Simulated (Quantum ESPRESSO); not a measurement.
## BAs (F-43m): potentials for phonons

Wanted: the same phonon run on BAs (F-43m) at several levels.

Program: Quantum ESPRESSO 7.5. Level of theory: DFT LDA, scalar-relativistic, plane waves, GBRV ultrasoft pseudopotentials. Results are calculated unless marked as measured.

**Measured values to reproduce.**

“Thermal expansion coefficients of high thermal conducting BAs and BP materials” (2019, arxiv:1906.04101) reports for BAs, zinc blende, by single-crystal XRD (Mo K-alpha) (CVT-grown single crystal, 100 K): lattice constant a (cubic a at 100 K) 4.7741 ± 0.0015 Å.

“Basic Physical Properties of Cubic Boron Arsenide” (2019, arxiv:1911.11281) reports for BAs, zinc blende, by UV-visible absorption (single crystal grown by chemical vapor transport, 300 K): band gap (indirect optical gap from absorption edge) 1.82 eV [room-temperature optical absorption edge, not a zero-temperature fundamental gap].

**1. Set-up**

Symmetry: F-43m, No. 216, cubic system. Conventional cell: a = 4.777 Å, b = 4.777 Å, c = 4.777 Å, α = 90.00°, β = 90.00°, γ = 90.00°. B has 4 As at 2.07 Å nearest. As has 4 B at 2.07 Å nearest. Farther neighbours are not listed.

**2. A probe with smearing**

A cheap run with smearing and empty bands tells whether the crystal has a gap, which decides between fixed occupations and smearing later on.

The input, probe.in:

```
&CONTROL
  calculation = 'scf'
  prefix      = 'x'
  outdir      = './tmp'
  pseudo_dir  = './pseudo'
  tprnfor     = .true.
  tstress     = .true.
  verbosity   = 'high'
/
&SYSTEM
  ibrav       = 0
  nat         = 2
  ntyp        = 2
  ecutwfc     = 40.0
  ecutrho     = 240.0
  occupations = 'smearing'
  smearing    = 'gaussian'
  degauss     = 0.01
/
&ELECTRONS
  conv_thr         = 1.0d-07
  mixing_beta      = 0.7
  electron_maxstep = 100
/
ATOMIC_SPECIES
 B      10.8100  B.upf
 As     74.9216  As.upf
CELL_PARAMETERS angstrom
     0.000000000    2.388500000    2.388500000
     2.388500000    0.000000000    2.388500000
     2.388500000    2.388500000    0.000000000
ATOMIC_POSITIONS crystal
 B      0.000000000   0.000000000   0.000000000
 As     0.250000000   0.250000000   0.250000000
K_POINTS automatic
 6 6 6 0 0 0
```

Run with:

```bash
$ OMP_NUM_THREADS=1 mpirun -n 4 pw.x -nk 4 -in probe.in > probe.out
```

The runs that follow: relaxation; self-consistent run for the response; linear response at Γ; zone-centre analysis; the LO-TO splitting (1 0 0); relaxing the cell and atoms, LDA, PseudoDojo NC; ground state, LDA, PseudoDojo NC; linear response at Γ, LDA, PseudoDojo NC; zone-centre analysis, LDA, PseudoDojo NC; modes along a direction of q (0 0 1); the ladder. Settings of the main run: cutoff 40 Ry, 8×8×8 k-mesh, fixed occupations, response threshold 1.00e-18, field response on, q point (0, 0, 0).

**Question.** What will these runs give for the highest optical zone-centre mode; highest mode moved by the LO-TO term; and highest listed optical mode, LDA with GBRV ultrasoft?

Counted from their means, the levels span 1.0 % in volume and 0.2 % in the highest listed mode, with one functional throughout. Left out of this account: PBE with GBRV ultrasoft, since it is gradient-corrected and no frozen-mode check or second program bears its response out. What is said of the levels holds for those shown. At the LDA level the optical modes of BAs (F-43m) at the zone centre (no LO-TO term) lie at 702 cm⁻¹.

* volume per atom: 13.4 Å³
* gap on the k-mesh: 1.12 eV
* highest optical zone-centre mode (no LO-TO term): 702.4 cm⁻¹
* highest mode moved by the LO-TO term (probably not converged in the k mesh): 706.2 cm⁻¹
* mean high-frequency dielectric constant (probably not converged in the k mesh): 10.1
* largest Born charge in size (third of the trace) (probably not converged in the k mesh): 0.570 e
* mean static dielectric constant (probably not converged in the k mesh): 10.2
* imaginary optical modes at the zone centre, first level (no q mesh in this session): none
* highest listed optical mode, LDA with GBRV ultrasoft: 702.4 cm⁻¹
* highest listed optical mode, LDA with PseudoDojo NC: 700.9 cm⁻¹

Along the directions run, the highest mode that the macroscopic field moves lies at 706 cm⁻¹. Lattice motion raises the mean dielectric constant from 10.08 to 10.19. The Born charges miss their sum rule by 0.086 e, a sign that the k mesh or the cutoff is short for the field response. ε∞, the Born charges and what follows from them are probably not converged in the k mesh. The Lyddane-Sachs-Teller relation holds: (ωLO/ωTO)² is 1.01 and ε₀/ε∞ is 1.01. These are harmonic frequencies at zero temperature: anharmonic shifts and linewidths and thermal expansion are left out. The LDA runs differ in the fit of the correlation energy, Perdew-Zunger in some and Perdew-Wang in others.

Comparison with the measured values:

| quantity | measured | LDA GBRV ultrasoft, Quantum ESPRESSO | LDA PseudoDojo norm-conserving, Quantum ESPRESSO |
| --- | --- | --- | --- |
| lattice constant a (Å) | 4.7741 | 4.748 (-0.6 %) | 4.732 (-0.9 %) |
| band gap (gap on the k-mesh) (eV) | 1.82 | 1.12 (-0.70 eV) | 1.13 (-0.69 eV) |

Measured values from arxiv:1906.04101 (2019) and arxiv:1911.11281 (2019).

How well it matches: The lattice constant a is off by -0.6 % at LDA GBRV ultrasoft, Quantum ESPRESSO: good agreement. The band gap is off by -0.70 eV at LDA GBRV ultrasoft, Quantum ESPRESSO. Local and semilocal functionals usually give gaps below the measured ones. The computed gap is read on a k-mesh, which can miss the band edges. An optical gap can lie under the band gap by the exciton's binding. Zero-point and thermal motion shift the measured gap. The grades are ours: good and fair within 0.7 and 1.5 % for the lattice constant a. Zero-point motion and thermal expansion (measured at up to 100 K) are not in the computed lattice constants. Limits of convergence are named above.

Wall times in the study that this comes from, which may hold more runs than are used here (LDA, BAs, 2 atoms), on shared hosts:

| program | run | k-mesh | cutoff | hardware | runs | wall time |
| --- | --- | --- | --- | --- | --- | --- |
| Quantum ESPRESSO's pw.x | SCF | 6×6×6 | 40 Ry | 4 MPI ranks of Arm Neoverse V2 | 1 | 1.2 s |
| Quantum ESPRESSO's pw.x | cell relaxation | 8×8×8 | 48 Ry | 4 MPI ranks of Arm Neoverse V2 | 1 | 7 s |
| Quantum ESPRESSO's pw.x | SCF | 8×8×8 | 40 Ry | 4 MPI ranks of Arm Neoverse V2 | 1 | 1.7 s |
| Quantum ESPRESSO's ph.x | phonons by linear response | 8×8×8 | 40 Ry | 4 MPI ranks of Arm Neoverse V2 | 1 | 12 s |
| Quantum ESPRESSO's dynmat.x | zone-centre modes, IR and Raman | 8×8×8 | 40 Ry | 1 thread of Arm Neoverse V2 | 2 | 0.45 s each |
| Quantum ESPRESSO's pw.x | cell relaxation | 8×8×8 | 96 Ry | 4 MPI ranks of Arm Neoverse V2 | 1 | 15 s |
| Quantum ESPRESSO's pw.x | SCF | 8×8×8 | 80 Ry | 4 MPI ranks of Arm Neoverse V2 | 1 | 4 s |
| Quantum ESPRESSO's ph.x | phonons by linear response | 8×8×8 | 80 Ry | 4 MPI ranks of Arm Neoverse V2 | 1 | 75 s |
| Quantum ESPRESSO's dynmat.x | zone-centre modes, IR and Raman | 8×8×8 | 80 Ry | 1 thread of Arm Neoverse V2 | 1 | 0.45 s |

Each time is that of one step. Some steps read the files of earlier runs, which need not all be listed here.

[Host names and launcher messages were left out of these logs when they were recorded.]

[Logs are printed without paths, hosts, clocks, repeated set-up lines and the standing remarks that a program may print on its own settings, such as how far it seeks lower states.]

[Hosts, paths, dates, database ids (printed as entryN), source tags and the programs' standing remarks are cut or masked in the printed files.]
